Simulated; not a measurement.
# Bilayer GaSe: surface electronic structure, part 4 of 4

Aim: the bands that angle-resolved photoemission would see on bilayer GaSe, and the vacuum level.

From the literature, measured:
- Band energy, valence band maximum against Fermi level, 3 tetralayers: -1.3 eV (ARPES, 60 eV photons; MBE grown on bilayer graphene; 300 K; relative to Fermi level, so depends on doping and band alignment with the graphene substrate). “Tunable Quasiparticle Band Gap in Few Layer GaSe/graphene Van der Waals Heterostructures”, 2017, arxiv:1707.01288.

DFT, PBEsol, plane-wave PAW, default files, scalar-relativistic.

So far, gap on the k-mesh (eV): step 2 (relaxation) 1.53; step 4 (field of 0.05 V/Å) 1.46; step 5 (field of 0.1 V/Å) 1.46; step 6 (field of 0.2 V/Å) 1.44; step 7 (field of 0.3 V/Å) 1.41.

## (8) Field of 0.4 V/Å

A field of 0.4 V/Å is put across the sheets, as a gate would, with the atoms held; the dipole correction keeps the images out.

input.yaml reads:

```yaml
crystal:
  lattice:
    - [3.742, 0.0, 0.0]
    - [-1.871, 3.240667061, 0.0]
    - [0.0, 0.0, 27.7352]
  atoms:
    - { symbol: Se, position: [0.3333333333, 0.6666666667, 0.7246854666] }
    - { symbol: Ga, position: [0.6666666667, 0.3333333333, 0.6827612039] }
    - { symbol: Ga, position: [0.6666666667, 0.3333333333, 0.5957925062] }
    - { symbol: Se, position: [0.3333333333, 0.6666666667, 0.5539719069] }
    - { symbol: Se, position: [0.6666666667, 0.3333333333, 0.4460280931] }
    - { symbol: Ga, position: [0.3333333333, 0.6666666667, 0.4042074938] }
    - { symbol: Ga, position: [0.3333333333, 0.6666666667, 0.3172387961] }
    - { symbol: Se, position: [0.6666666667, 0.3333333333, 0.2753145334] }
kpoints:
  mp_grid: { grid: [12, 12, 1] }
  band_path:
    path:
      - [0.3333333333333, 0.3333333333333, 0.0]
      - [0.0, 0.0, 0.0]
      - [0.5, 0.0, 0.0]
      - [0.3333333333333, 0.3333333333333, 0.0]
    npoints: 16
scf:
  occupations: { method: fermi_dirac, width: 0.02 }
  n_extra_bands: 11
hamiltonian:
  xc: pbesol
  pseudopotentials: { kind: paw }
output:
  forces: true
  write_potential: true
  volumetric_format: []
  fatbands: true
efield:
  axis: 3
  dipole_correction: true
  amplitude: 0.4
```

On the command line:

```
$ dft run input.yaml --threads 4 --pin off --max-ram 11264MiB --backend cpu --events-out ev --progress --plain --runs-dir out
```

Numbers of over 12 decimals in the logs are rounded to 6 here.

The log of the run:

```text
[...]
Crystal: 8 atoms, lattice volume = 336.333 Å³
Basis set: ecut = 420 eV, 6597 PW (Γ), exchange–correlation on 54×54×384 points (8 copies of the dense FFT grid, shifted against one another)
Bands: 69, of which v1, the nominal top of the filled ones, is band 58 counted from 1 (57 counted from 0)
Symmetry: 6 space group operations
k-points: 19 of 144 (time reversal used)
[...]
SCF iter  11: F=-36674.106063 eV  HF=-36674.106063 eV  |F-HF|=3.58e-9  |Δ(HF+E_count)|=  5.82e-10  Δρ=2.03e-6  dr2=1.19e-8  ethr=8.62e-11  p=0.360 e·Å  D=1.94e-1 V/Å  ΔV_dip=-5.38 eV  dr2_dipole=1.97e-12  V_vac-E_F(+/−)=6.69/2.34 eV  ⟨swp⟩=17.6  Hψ=11037  notcnv=0
SCF 1 converged in 11 iterations: F = -36674.106063 eV  dr2 = 1.19e-8
[...]
SCF converged after 11 iterations
Free energy (F): -36674.106063 eV
[...]
Internal energy: -36674.106063 eV  (E = F + TS)
E sigma→0 (E₀):  -36674.106063 eV
Fermi energy:    2.518485 eV
Dipole field:    D = 0.193864 V/Å  (p = 0.360333 e·Å, saw-weighted, corrected)
Work function:   not extracted (applied field tilts the vacuum); planar V_es + V_field profile in the machine report
[...]
--- Forces (eV/Å), atoms counted from 1 ---
  atom   1  Se     0.00000000    -0.00000000     0.03670976
  atom   2  Ga     0.00000000     0.00000000     0.11616267
  atom   3  Ga     0.00000000     0.00000000     0.06609742
  atom   4  Se     0.00000000    -0.00000000    -0.07676212
  atom   5  Se     0.00000000     0.00000000    -0.02799798
  atom   6  Ga     0.00000000    -0.00000000     0.04102210
  atom   7  Ga     0.00000000    -0.00000000    -0.00240616
  atom   8  Se    -0.00000000     0.00000000    -0.15284847
  max |Σ_I F_I| component: 2.28e-5 eV/Å
--- Band table (eV; the first three rows and the last of 19) ---
  k-point 0: bands = [... 54 lower, 0.9072, 1.1141, 1.1141, 1.7441, 3.1810, 3.8851, 4.1095, 4.4997, ... 7 higher]
  k-point 1: bands = [... 54 lower, 0.7901, 1.0018, 1.0191, 1.8178, 3.6951, 4.2913, 4.5380, 4.9517, ... 7 higher]
  k-point 2: bands = [... 54 lower, 0.4981, 0.7246, 1.0659, 1.7307, 4.2762, 4.4138, 4.7420, 4.9246, ... 7 higher]
  k-point 18: bands = [... 54 lower, -0.5050, -0.3993, 0.0791, 0.1390, 3.4814, 4.0582, 4.6006, 4.9683, ... 7 higher]
```

Elapsed: 66 s, on 4 threads of Intel Xeon at 2.50GHz (Skylake/Cascade Lake), shared host; peak memory 1.3 GiB; 4.2 min of CPU time.

Numbers from this step:

* free energy: -36674.1061 eV
* Fermi energy: 2.518 eV
* gap on the k-mesh: 1.363 eV
* gap on the path: 1.362 eV
* least direct gap on the path: 1.437 eV
* valence top on path: 0.0017 eV
* dipole of the cell along the normal: 0.36 e*A

Electronic bands along the path, in eV, zero at the valence-band maximum; v1 is the highest filled band, c1 the lowest empty one:

| point | v4 | v3 | v2 | v1 | c1 | c2 | c3 | c4 |
| --- | --- | --- | --- | --- | --- | --- | --- | --- |
| K | -2.32 | -2.22 | -1.74 | -1.68 | 1.66 | 2.24 | 2.78 | 3.15 |
| halfway | -2.09 | -2.07 | -0.91 | -0.51 | 2.70 | 2.94 | 3.18 | 3.42 |
| Γ | -0.91 | -0.70 | -0.70 | -0.07 | 1.36 | 2.07 | 2.29 | 2.68 |
| halfway | -1.67 | -1.42 | -0.86 | -0.41 | 1.98 | 2.35 | 2.58 | 2.85 |
| M | -2.23 | -1.97 | -1.96 | -1.59 | 1.44 | 1.50 | 1.99 | 2.16 |
| halfway | -2.28 | -2.24 | -1.77 | -1.58 | 2.07 | 2.29 | 2.50 | 2.91 |
| K | -2.32 | -2.22 | -1.74 | -1.68 | 1.66 | 2.24 | 2.78 | 3.15 |

The two runs compared:

| quantity | this run | base run | difference |
| --- | --- | --- | --- |
| gap on the k-mesh (eV) | 1.3632 | 1.4664 | -0.103 |

One result that differs is the gap on the k-mesh, 1.36 eV against 1.47 eV.

## (9) Outcome

| Property | Result |
| --- | --- |
| ionisation potential | 5.38 eV |
| electron affinity (Kohn–Sham) | 3.91 eV |

In words: The valence top of bilayer GaSe lies 5.38 eV below the vacuum and the lowest empty level 3.91 eV. The gap on the path is indirect, from a point between K and Γ to Γ. At 21.2 eV the valence spectrum has its highest listed peak within 10.8 eV at 2.1 eV (Se 4p). At 1486.7 eV the valence spectrum has its highest listed peaks within 13 eV at 2.1 eV (Se 4p) and 6.6 eV (mixed, Ga 4s leading), and the deeper Ga 3d line at 14.6 eV is higher still (without the spin–orbit splitting that a measurement shows). The shell named is the one with most of the intensity, cross sections included, not always the one with most states there. In the main run, from 1486.7 eV towards hard X-rays the Se 4s share grows by 38 points, as its cross section falls more slowly with photon energy than those of the shells it gains on. With a field of 0.4 V/Å along the normal, the gap moves from 1.47 to 1.36 eV. No difference from the measured values is worked out, since they weren't matched one to one with these outputs. The in-plane lattice is the parent's, not this functional's own, and band edges are sensitive to such strain. Semilocal functionals put filled localised shells such as Ga 3d too near the top of the filled states. The affinity uses the Kohn–Sham gap, which is too small, so the true affinity is lower and the true ionisation potential usually higher.

[Logs are printed without paths, hosts, clocks, repeated set-up lines and the standing remarks that a program may print on its own settings, such as how far it seeks lower states.]

[Hosts, paths, dates, database ids (printed as entryN), source tags and the programs' standing remarks are cut or masked in the printed files.]

[Maps of the electrostatic potential energy from the program leave out the sawtooth potential of an applied field or a dipole correction, so their vacuum need not be flat; work functions include it.]
